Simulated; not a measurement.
# ScBiO3 (C2/c): the gap up the ladder of methods

Aim: the gap of ScBiO3 (C2/c) at several levels of theory on one structure, with the time that each takes.

Calculated with an electronic-structure code; density functionals, hybrids and G0W0, plane waves, PAW.

**1. Starting point**

Symmetry: C2/c, No. 15, monoclinic system. The conventional cell has a = 9.981 Å, b = 5.894 Å, c = 10.143 Å, α = 90.00°, β = 108.92°, γ = 90.00°. Nearest to Sc lie 6 O at 2.10 to 2.16 Å. Nearest to Sc lie 6 O at 2.08 to 2.19 Å. Bi has 4 O at 2.17 to 2.58 Å nearest. Nearest to O lie 2 Sc at 2.10 to 2.19 Å and 1 Bi at 2.17 Å. O has 2 Sc at 2.14 Å and 2 Bi at 2.20 to 2.58 Å nearest. O has 2 Sc at 2.08 to 2.16 Å and 1 Bi at 2.20 Å nearest. Farther neighbours and most contacts between anions are not listed.

The cell is the Materials Project's (PBE, PBE+U or r2SCAN) relaxed one; the ions were relaxed with LDA. Spin-orbit coupling is left out unless a step names it.

The logs state that the PAW files were generated under PBE.

**2. LDA on the 6×6×4 mesh**

Levels along a band path and on the mesh show where this functional puts the band edges.

This step: DFT, LDA, plane waves, PAW; PAW set soft_1.

File input.yaml:

```yaml
crystal:
  lattice:
    - [4.990429, -2.946812, 0.0]
    - [4.990429, 2.946812, 0.0]
    - [-3.288007, 0.0, 9.594851]
  atoms:
    - { symbol: Sc, position: [0.5, 0.0, 0.0] }
    - { symbol: Sc, position: [0.7467744295, 0.2532255705, 0.75] }
    - { symbol: Sc, position: [0.0, 0.5, 0.5] }
    - { symbol: Sc, position: [0.2532255705, 0.7467744295, 0.25] }
    - { symbol: Bi, position: [0.3068079702, 0.9668261159, 0.6377382856] }
    - { symbol: Bi, position: [0.9668261159, 0.3068079702, 0.1377382856] }
    - { symbol: Bi, position: [0.6931920298, 0.0331738841, 0.3622617144] }
    - { symbol: Bi, position: [0.0331738841, 0.6931920298, 0.8622617144] }
    - { symbol: O, position: [0.1733092497, 0.1188896856, 0.8377623058] }
    - { symbol: O, position: [0.7310255316, 0.1042719339, 0.9161184122] }
    - { symbol: O, position: [0.6309143319, 0.687847841, 0.3621311594] }
    - { symbol: O, position: [0.8811103144, 0.8266907503, 0.6622376942] }
    - { symbol: O, position: [0.312152159, 0.3690856681, 0.1378688406] }
    - { symbol: O, position: [0.3690856681, 0.312152159, 0.6378688406] }
    - { symbol: O, position: [0.1042719339, 0.7310255316, 0.4161184122] }
    - { symbol: O, position: [0.8957280661, 0.2689744684, 0.5838815878] }
    - { symbol: O, position: [0.8266907503, 0.8811103144, 0.1622376942] }
    - { symbol: O, position: [0.687847841, 0.6309143319, 0.8621311594] }
    - { symbol: O, position: [0.2689744684, 0.8957280661, 0.0838815878] }
    - { symbol: O, position: [0.1188896856, 0.1733092497, 0.3377623058] }
kpoints:
  mp_grid: { grid: [6, 6, 4] }
  band_path:
    path:
      - [[0.0, 0.0, 0.0], [-0.34740707, 0.34740707, 0.0]]
      - [[-0.65259293, -0.34740707, 0.0], [-0.5, -0.5, 0.0], [0.0, 0.0, 0.0], [-0.5, -0.5, 0.5], [-0.68366665, -0.31633335, 0.5]]
      - [[-0.31633335, 0.31633335, 0.5], [0.0, 0.0, 0.5], [0.0, 0.0, 0.0]]
      - [[-0.5, 0.0, 0.5], [0.0, 0.0, 0.0], [-0.5, 0.0, 0.0]]
    npoints: 10
hamiltonian:
  xc: lda
  pseudopotentials: { kind: paw, paw: { folder: soft_1 }, xc_functional: pbe }
scf:
  occupations: { method: fermi_dirac, width: 0.02 }
  n_extra_bands: 10
output:
  eigenvalues: true
  forces: true
  stress: true
```

On the command line:

```
$ dft run input.yaml --threads 24 --pin off --max-ram 82944MiB --backend cuda --events-out ev --progress --plain --runs-dir out --devices 1 --max-vram 78GiB
```

Numbers of over 12 decimals in the logs are rounded to 6 here.

The program printed:

```text
scf.n_extra_bands = 10 over 88 filled bands (N_el = 176.0): the run solves 98 bands
GPUs: using 1 of 1 available (devices: 1).
Engine: dft, aarch64-unknown-linux-gnu
Pseudopotentials: kind: paw
Pseudopotential: Sc, paw, valence charge 11, recommended cutoff 420 eV (normal), soft_1/Sc.paw
Pseudopotential: Bi, paw, valence charge 15, recommended cutoff 420 eV (normal), soft_1/Bi.paw
Pseudopotential: O, paw, valence charge 6, recommended cutoff 420 eV (normal), soft_1/O.paw
Functional definition: SPW92
  exchange = slater_x
  correlation = pw_c
[...]
Crystal: 20 atoms, lattice volume = 282.201 Å³
Basis set: ecut = 420 eV, 5505 PW (Γ)
Bands: 98, of which v1, the nominal top of the filled ones, is band 88 counted from 1 (87 counted from 0)
Symmetry: 4 space group operations
Space group: C2/c (ITA 15), of the structure as read, at distance tolerance 6.6e-5 Å
k-points: 47 of 144
Non-local potential: Sc, projectors of the file, l = 0: 3, l = 1: 2, l = 2: 3, l = 3: 1
Non-local potential: Bi, projectors of the file, l = 0: 2, l = 1: 2, l = 2: 2, l = 3: 1
Non-local potential: O, projectors of the file, l = 0: 2, l = 1: 2, l = 2: 1
PAW form: soft (Blöchl's): semilocal exchange-correlation on the pseudo side does not see the compensation charge
PAW frozen core: Sc, regenerated for the run's functional, and the local potential with it (the file was generated under x = pbe(κ = 0.804, μ = 0.219515), c = pbe(β = 0.066725))
PAW frozen core: Bi, regenerated for the run's functional, and the local potential with it (the file was generated under x = pbe(κ = 0.804, μ = 0.219515), c = pbe(β = 0.066725))
PAW frozen core: O, regenerated for the run's functional, and the local potential with it (the file was generated under x = pbe(κ = 0.804, μ = 0.219515), c = pbe(β = 0.066725))
PAW one-centre angular grid: Sc, 590 points (default); XC on 64 Gauss nodes
PAW one-centre angular grid: Bi, 590 points (default); XC on 64 Gauss nodes
PAW one-centre angular grid: O, 110 points (default); XC on 64 Gauss nodes
Initial density: superposition of atomic densities (chi_scale 0.1, normalization cell, long waves kept (reshape's long-wave potential 0.01 eV rms))
Initial wavefunctions: pseudopotential atomic-orbital guess
[...]
Functional: x = slater, c = lda
SCF iter   1: F=—  HF=-63391.903662 eV  |F-HF|=—  |Δ(HF+E_count)|=         —  Δρ=5.23e-2  dr2=1.13e1  ethr=3.10e-3  ⟨swp⟩=5.1  Hψ=17772  notcnv=0
preconditioner: auto → Resta (q_TF=auto, 2.522 Å⁻¹)  ε∞=4.2  [insulator: Δε(μ)=2.698 eV  Ē_g=16.094 eV  σ=0.020 eV  W_gap=1.00  n_scr=76 (ndim 8)  ℏωp=28.7 eV  f_vac=0.000  D(μ)=0.00/eV (n_scr^D=0)  ε∞_Penn≈4.2]
SCF iter   2: F=—  HF=-63389.271927 eV  |F-HF|=—  |Δ(HF+E_count)|=    2.63e0  Δρ=2.72e-2  dr2=2.74e0  ethr=3.10e-3  ⟨swp⟩=3.3  Hψ=10029  notcnv=0  defer=194
SCF iter   3: F=—  HF=-63388.762688 eV  |F-HF|=—  |Δ(HF+E_count)|=   5.09e-1  Δρ=1.83e-2  dr2=6.97e-1  ethr=1.56e-3  ⟨swp⟩=3.9  Hψ=7997  notcnv=0  defer=190
SCF iter   4: F=—  HF=-63388.605935 eV  |F-HF|=—  |Δ(HF+E_count)|=   1.57e-1  Δρ=3.97e-3  dr2=6.51e-2  ethr=3.96e-4  ⟨swp⟩=3.6  Hψ=7975  notcnv=0  defer=188
SCF iter   5: F=—  HF=-63388.594381 eV  |F-HF|=—  |Δ(HF+E_count)|=   1.16e-2  Δρ=1.22e-3  dr2=5.17e-3  ethr=3.70e-5  ⟨swp⟩=3.3  Hψ=6853  notcnv=0  defer=186
SCF iter   6: F=—  HF=-63388.595301 eV  |F-HF|=—  |Δ(HF+E_count)|=   9.20e-4  Δρ=1.33e-3  dr2=4.35e-3  ethr=2.94e-6  ⟨swp⟩=2.0  Hψ=7043  notcnv=0  defer=186
[...]
SCF iter   9: F=—  HF=-63388.594855 eV  |F-HF|=—  |Δ(HF+E_count)|=   5.65e-4  Δρ=2.08e-5  dr2=1.30e-6  ethr=3.64e-9  ⟨swp⟩=2.0  Hψ=6464  notcnv=0  defer=186
SCF iter  10: F=—  HF=-63388.594855 eV  |F-HF|=—  |Δ(HF+E_count)|=   6.82e-9  Δρ=1.90e-5  dr2=8.62e-7  ethr=7.38e-10  ⟨swp⟩=2.0  Hψ=6942  notcnv=0  defer=186
SCF iter  11: F=-63388.594855 eV  HF=-63388.594855 eV  |F-HF|=8.51e-9  |Δ(HF+E_count)|=   1.49e-7  Δρ=2.98e-6  dr2=2.95e-8  ethr=5.68e-11  ⟨swp⟩=12.0  Hψ=24667  notcnv=0
SCF 1 converged in 11 iterations: F = -63388.594855 eV  dr2 = 2.95e-8
[...]
NSCF: frozen V_eff on 94 k-points, pencils in batches of 32, up to order 432
SCF converged after 11 iterations
Free energy (F): -63388.594855 eV
Harris-Foulkes:  -63388.594855 eV  (|F-HF|=8.51e-9)
Internal energy: -63388.594855 eV  (E = F + TS)
E sigma→0 (E₀):  -63388.594855 eV
Fermi energy:    9.934302 eV
--- Per-component energies (eV) ---
  E_band       = -960.917920
  E_kinetic    = 3844.488619
  E_local      = -12059.211174  (includes V_loc(G=0)·N_el)
  E_nonlocal   = 2876.442480
  E_hartree    = 4402.979135
  E_xc         = -1796.361278
  E_vxc        = -2043.624655  (∫ρ·V_xc dr)
  E_paw        = -46988.925928  (= ΣΔE_a)
  E_vpaw       = -2384.981950  (= ΣTr[D̂ρ^β])
  E_aug_tail   = 0.010239  (compensation charges beyond the density's cutoff)
  E_ewald      = -13670.380415
  E_core_change = 2.363466  (= ΣΔE_core)
  E_smearing   = -0.000000  (= −TS)
  E_closure    = -0.000000  (closes the sum)
  Σ components = -63388.594855   (vs F -63388.594855, Δ=0.00e0)
--- Forces (eV/Å), atoms counted from 1 ---
  atom   1  Sc     0.00000000     0.00000000     0.00000000
  atom   2  Sc     0.00000000    -0.00062325     0.00000000
  atom   3  Sc     0.00000000     0.00000000     0.00000000
  atom   4  Sc     0.00000000     0.00062325     0.00000000
  atom   5  Bi    -0.00027538    -0.00096617    -0.00173306
  atom   6  Bi    -0.00027538     0.00096617    -0.00173306
  atom   7  Bi     0.00027538     0.00096617     0.00173306
  atom   8  Bi     0.00027538    -0.00096617     0.00173306
  atom   9  O     -0.00210867     0.00169231     0.00206621
  atom  10  O      0.00173465     0.00055743    -0.00093151
  atom  11  O      0.00269179    -0.00237981     0.00108567
  atom  12  O      0.00210867     0.00169231    -0.00206621
  atom  13  O     -0.00269179    -0.00237981    -0.00108567
  atom  14  O     -0.00269179     0.00237981    -0.00108567
  atom  15  O      0.00173465    -0.00055743    -0.00093151
  atom  16  O     -0.00173465     0.00055743     0.00093151
  atom  17  O      0.00210867    -0.00169231    -0.00206621
  atom  18  O      0.00269179     0.00237981     0.00108567
  atom  19  O     -0.00173465    -0.00055743     0.00093151
  atom  20  O     -0.00210867    -0.00169231     0.00206621
  max |Σ_I F_I| component: 0.00e0 eV/Å
--- Stress (GPa, compression-positive) ---
       -7.538204       0.000000      -0.016541
        0.000000      -6.404188       0.000000
       -0.016541       0.000000      -7.907083
  P = ⅓ Tr σ = -7.2832 GPa (-72.832 kbar)
--- Band table (eV; the first three rows and the last of 47) ---
  k-point 0: bands = ["-38.3971", "-38.3968", "-38.3693", "-38.3691", "-17.4728", "-17.4641", "-17.4268", "-17.4128", "-17.3941", "-17.3912", "-17.3909", "-17.3765", "-17.3452", "-17.3367", "-17.3360", "-17.3061", "-13.1198", "-13.1192", "-13.1128", "-13.1116", "-13.1009", "-13.0952", "-13.0943", "-13.0896", "-12.9855", "-12.9834", "-12.9778", "-12.9773", "-12.9720", "-12.9583", "-12.9530", "-12.9521", "-12.9180", "- [...]
  k-point 1: bands = ["-38.3971", "-38.3969", "-38.3693", "-38.3691", "-17.4706", "-17.4640", "-17.4241", "-17.4180", "-17.4056", "-17.3983", "-17.3751", "-17.3724", "-17.3395", "-17.3393", "-17.3359", "-17.3104", "-13.1196", "-13.1189", "-13.1133", "-13.1124", "-13.1001", "-13.0952", "-13.0935", "-13.0908", "-12.9852", "-12.9838", "-12.9788", "-12.9778", "-12.9688", "-12.9596", "-12.9530", "-12.9523", "-12.9168", "- [...]
  k-point 2: bands = ["-38.3970", "-38.3970", "-38.3692", "-38.3692", "-17.4661", "-17.4661", "-17.4213", "-17.4213", "-17.4081", "-17.4081", "-17.3666", "-17.3666", "-17.3427", "-17.3427", "-17.3219", "-17.3219", "-13.1189", "-13.1189", "-13.1135", "-13.1135", "-13.0973", "-13.0973", "-13.0923", "-13.0923", "-12.9846", "-12.9846", "-12.9788", "-12.9788", "-12.9636", "-12.9636", "-12.9527", "-12.9527", "-12.9139", "- [...]
  k-point 46: bands = ["-38.3968", "-38.3968", "-38.3693", "-38.3693", "-17.4784", "-17.4784", "-17.4216", "-17.4216", "-17.4014", "-17.4014", "-17.3638", "-17.3638", "-17.3454", "-17.3454", "-17.3177", "-17.3177", "-13.1217", "-13.1217", "-13.1106", "-13.1106", "-13.1045", "-13.1045", "-13.0902", "-13.0902", "-12.9922", "-12.9922", "-12.9745", "-12.9745", "-12.9656", "-12.9656", "-12.9540", "-12.9540", "-12.9194", " [...]
```

Elapsed: 3.6 s, on 1 × NVIDIA GB200 (shared by 2 runs) with 24 threads of Arm Neoverse V2, shared host; peak memory 1.1 GiB.

The column dr2 measures how far the density is from self-consistency, as an energy; F and HF (Harris–Foulkes) agree once it is small.

Numbers from this step:

* pressure: -7.283 GPa
* filled bands: 88
* gap: 2.832 eV
* valence top at: L_2
* conduction bottom at: Y_2
* least direct gap: 2.990 eV

Over mesh and path the gap is 2.832 eV, from k = (-0.500, 0.000, 0.500) to k = (-0.500, -0.500, 0.000). The least direct gap found is 2.990 eV, at k = (-0.531, -0.469, 0.000). The pressure in this cell is -7 GPa; the cell is kept.

**3. LDA+SOC on the 6×6×4 mesh**

This run has two-component orbitals with spin-orbit coupling.

This step: DFT, LDA with spin-orbit coupling, plane waves, PAW; PAW set soft_1.

input.yaml, the sections that differ from step 2:

```yaml
kpoints:
  mp_grid: { grid: [6, 6, 4] }
  band_path:
    path:
      - [0.0, 0.0, 0.0]
      - [-0.34740707, 0.34740707, 0.0]
      - [-0.65259293, -0.34740707, 0.0]
      - [-0.5, -0.5, 0.0]
      - [-0.5, -0.5, 0.5]
      - [-0.68366665, -0.31633335, 0.5]
      - [-0.31633335, 0.31633335, 0.5]
      - [0.0, 0.0, 0.5]
      - [-0.5, 0.0, 0.5]
      - [-0.530518586, -0.469481414, 0.0]
    npoints: 1
hamiltonian:
  xc: lda
  pseudopotentials: { kind: paw_fr, paw: { folder: soft_1 }, xc_functional: pbe }
scf:
  occupations: { method: fixed }
  n_extra_bands: 20
magnetization:
  noncollinear: true
  spin_orbit: true
# crystal, output: as in step 2
```

The program printed:

```text
[...]
GPUs: using 1 of 1 available (devices: 1).
[...]
non-collinear run that drives no moment, with spin-orbit: no starting moment large enough to seed its density (crystal.atoms[].spin), no starting occupations that ask for one, no magnetisation constraint and no magnetic field, so the semilocal B_xc is pinned to zero
[...]
Crystal: 20 atoms, lattice volume = 282.201 Å³
Basis set: ecut = 420 eV, 5505 PW (Γ)
Bands: 196, of which v1, the nominal top of the filled ones, is band 176 counted from 1 (175 counted from 0)
Symmetry: 4 space group operations + 4 with time reversal
[...]
k-points: 47 of 144
Projection manifold: j_resolved (fully-relativistic pseudo-atomic orbitals)
[...]
SCF iter   1: F=—  HF=-63550.244216 eV  |F-HF|=—  |Δ(HF+E_count)|=         —  Δρ=5.25e-2  dr2=1.08e1  dr2_m=0.00e0 (ungated)  ethr=3.10e-3  |M|=0.00e0 ∫|m|=0.00e0 μB  |m|>n=0.0e0 m-floor=0.0e0 τ_xc=0.0e0  β_m=0.30  ⟨swp⟩=3.0  Hψ=20066  notcnv=0  defer=588
[...]
spin=Noncollinear: Resta preconditioning applied to the charge; magnetization (m_x, m_y, m_z) channels mix plain (no charge-response kernel on spin).
SCF iter   2: F=—  HF=-63548.431425 eV  |F-HF|=—  |Δ(HF+E_count)|=    1.81e0  Δρ=3.56e-2  dr2=4.80e0  dr2_m=0.00e0 (ungated)  ethr=3.10e-3  |M|=0.00e0 ∫|m|=0.00e0 μB  |m|>n=0.0e0 m-floor=0.0e0 τ_xc=0.0e0  β_m=0.57  ⟨swp⟩=2.1  Hψ=5734  notcnv=0  defer=640
[...]
SCF iter   4: F=—  HF=-63547.122169 eV  |F-HF|=—  |Δ(HF+E_count)|=   1.50e-1  Δρ=4.00e-3  dr2=6.45e-2  dr2_m=0.00e0 (ungated)  ethr=3.66e-4  |M|=0.00e0 ∫|m|=0.00e0 μB  |m|>n=0.0e0 m-floor=0.0e0 τ_xc=0.0e0  β_m=0.62  ⟨swp⟩=2.8  Hψ=6517  notcnv=0  defer=748
[...]
SCF 1 converged in 11 iterations: F = -63547.110500 eV  dr2 = 4.55e-8
[...]
SCF converged after 11 iterations
[...]
```

Run time: 4.7 s. Hardware: 1 × NVIDIA GB200 (shared by 2 runs) with 24 threads; peak memory 2 GiB; 57 s of CPU time.

Numbers from this step:

| Quantity | Value |
| --- | --- |
| pressure | -7.072 GPa |
| gap | 2.560 eV |
| valence top at | k = (-0.500, 0.000, 0.500) |
| conduction bottom at | Y_2 |
| least direct gap | 2.716 eV |

Over mesh and listed points the gap is 2.560 eV, from k = (-0.500, 0.000, 0.500) to k = (-0.500, -0.500, 0.000). The least direct gap found is 2.716 eV, at k = (-0.531, -0.469, 0.000). The pressure in this cell is -7 GPa; the cell is kept. LDA+SOC against LDA: 2.560 − 2.832 = −0.272 eV, with the same mesh, set of files (read in its fully relativistic form for the spin-orbit run) and cutoff, and both edges at the same k points. The spin-orbit run sees mesh and listed points alone, so its gap is an upper bound: the coupling can move an edge off these points, and the change over the zone, its sign included where it is small, is not known.

**4. r2SCAN on the 6×6×4 mesh**

r2SCAN is a meta-GGA: it depends on the kinetic-energy density as well as on the density and its gradient.

This step: DFT, r2SCAN, plane waves, PAW; PAW set soft_1.

Changes to input.yaml since step 3:

```diff
@@ -42,10 +42,7 @@
 hamiltonian:
-  xc: lda
-  pseudopotentials: { kind: paw_fr, paw: { folder: soft_1 }, xc_functional: pbe }
+  xc: r2scan
+  pseudopotentials: { kind: paw, paw: { folder: soft_1 } }
 scf:
   occupations: { method: fixed }
-  n_extra_bands: 20
-magnetization:
-  noncollinear: true
-  spin_orbit: true
+  n_extra_bands: 10
 output:
```

The program printed:

```text
[...]
GPUs: using 1 of 1 available (devices: 1).
[...]
Crystal: 20 atoms, lattice volume = 282.201 Å³
Basis set: ecut = 500 eV, 7197 PW (Γ), exchange–correlation on 180×180×300 points (64 copies of the dense FFT grid, shifted against one another)
Bands: 98, of which v1, the nominal top of the filled ones, is band 88 counted from 1 (87 counted from 0)
[...]
atom  19  O      0.00366435     0.02251390     0.00152362
  atom  20  O      0.02440233    -0.00789289    -0.05476748
  max |Σ_I F_I| component: 6.94e-18 eV/Å
--- Stress (GPa, compression-positive) ---
       -1.890006       0.000000       0.297109
        0.000000      -1.097060       0.000000
        0.297111       0.000000      -2.049390
  P = ⅓ Tr σ = -1.6788 GPa (-16.788 kbar)
--- Band table (eV; the first three rows and the last of 47) ---
[...]
[key lines of the parts left out:]
SCF converged after 11 iterations
Free energy (F): -65058.335793 eV
Fermi energy:    8.617142 eV
```

The job ended after 3.5 s (1 × NVIDIA GB200 (shared by 2 runs) with 24 threads; peak memory 1.3 GiB).

This step gave:

```
pressure             : -1.679 GPa
gap                  : 3.322 eV
valence top at       : k = (-0.500, 0.000, 0.500)
conduction bottom at : Y_2
least direct gap     : 3.490 eV
```

Over mesh and listed points the gap is 3.322 eV, from k = (-0.500, 0.000, 0.500) to k = (-0.500, -0.500, 0.000). The least direct gap found is 3.490 eV, at k = (-0.500, -0.500, 0.000). r2SCAN against LDA: 3.322 − 2.832 = +0.490 eV. The runs also differ in plane-wave cutoff (420 eV and 500 eV), so how much of this comes from the functional alone is not known.

**5. HSE06 on the 4×4×2 mesh**

HSE06 mixes in a quarter of exact exchange at short range.

This step: DFT, HSE06, plane waves, PAW; PAW set soft_1.

Changes to input.yaml since step 4:

```diff
@@ -27,3 +27,3 @@
 kpoints:
-  mp_grid: { grid: [6, 6, 4] }
+  mp_grid: { grid: [4, 4, 2] }
   band_path:
@@ -42,3 +42,3 @@
 hamiltonian:
-  xc: r2scan
+  xc: hse06
   pseudopotentials: { kind: paw, paw: { folder: soft_1 } }
@@ -49,3 +49 @@
   eigenvalues: true
-  forces: true
-  stress: true
```

The program printed:

```text
[...]
GPUs: using 1 of 1 available (devices: 1).
[...]
davidson cushion auto → on  (no smearing: the cushion is to keep the highest requested band from converging to the state above it; pin scf.eigensolver.cushion to override)
[...]
Crystal: 20 atoms, lattice volume = 282.201 Å³
Basis set: ecut = 420 eV, 5505 PW (Γ)
Bands: 98, of which v1, the nominal top of the filled ones, is band 88 counted from 1 (87 counted from 0)
Symmetry: 4 space group operations
[...]
hybrid outer 1: dexx = +1.565e-1 eV, tail = 3.20e-4 eV
[...]
SCF 3 converged in 4 iterations: F = -64979.069991 eV  dr2 = 8.56e-8
hybrid outer 2: dexx = +1.183e-5 eV, tail = 2.82e-7 eV, Δε = 7.80e-3 eV (about 2.66e-4 eV left of the loop's levels)
[...]
Internal energy: -64979.069992 eV  (E = F + TS)
E sigma→0 (E₀):  -64979.069992 eV
Fermi energy:    8.135839 eV
[...]
--- Band table (eV; the first three rows and the last of 14) ---
[...]
```

Elapsed: 24 s, on 1 × NVIDIA GB200 (shared by 2 runs) with 24 threads; peak memory 2.4 GiB; 5.3 min of CPU time.

Numbers from this step:

* gap: 3.995 eV
* valence top at: k = (-0.500, 0.000, 0.500)
* conduction bottom at: Y_2
* least direct gap: 4.171 eV
* exact-exchange fraction: 0.25

Over mesh and listed points the gap is 3.995 eV, from k = (-0.500, 0.000, 0.500) to k = (-0.500, -0.500, 0.000). The least direct gap found is 4.171 eV, at k = (-0.500, -0.500, 0.000). HSE06 against LDA: 3.995 − 2.832 = +1.163 eV. The runs also differ in mesh (6×6×4 and 4×4×2), so how much of this comes from the functional alone is not known.

(Continued in part 2 of 2.)

[Paths, hosts, dates, memory and timing lines, banners, echoed tables and standing remarks are left out of the program output.]

[Logs are printed without paths, hosts, clocks, repeated set-up lines and the standing remarks that a program may print on its own settings, such as how far it seeks lower states.]

[Runs of the session that timed out or met a known fault of the program may be left out.]

[Cells called generated may have been cut or substituted from an entry of the Crystallography Open Database or the Materials Project.]

[Hosts, paths, dates, database ids (printed as entryN), source tags and the programs' standing remarks are cut or masked in the printed files.]

[Where an RPA ε∞ is given, it is that of the G0W0 mesh and is not shown converged in it. Names of k-points follow the symmetry that the program found, which can be lower than the space group named. Band edges on a path are those of the sampled points; other points can move an edge, and change direct to indirect where valleys lie close.]

[Hybrid gaps are those of their k-mesh and are not shown converged in it.]
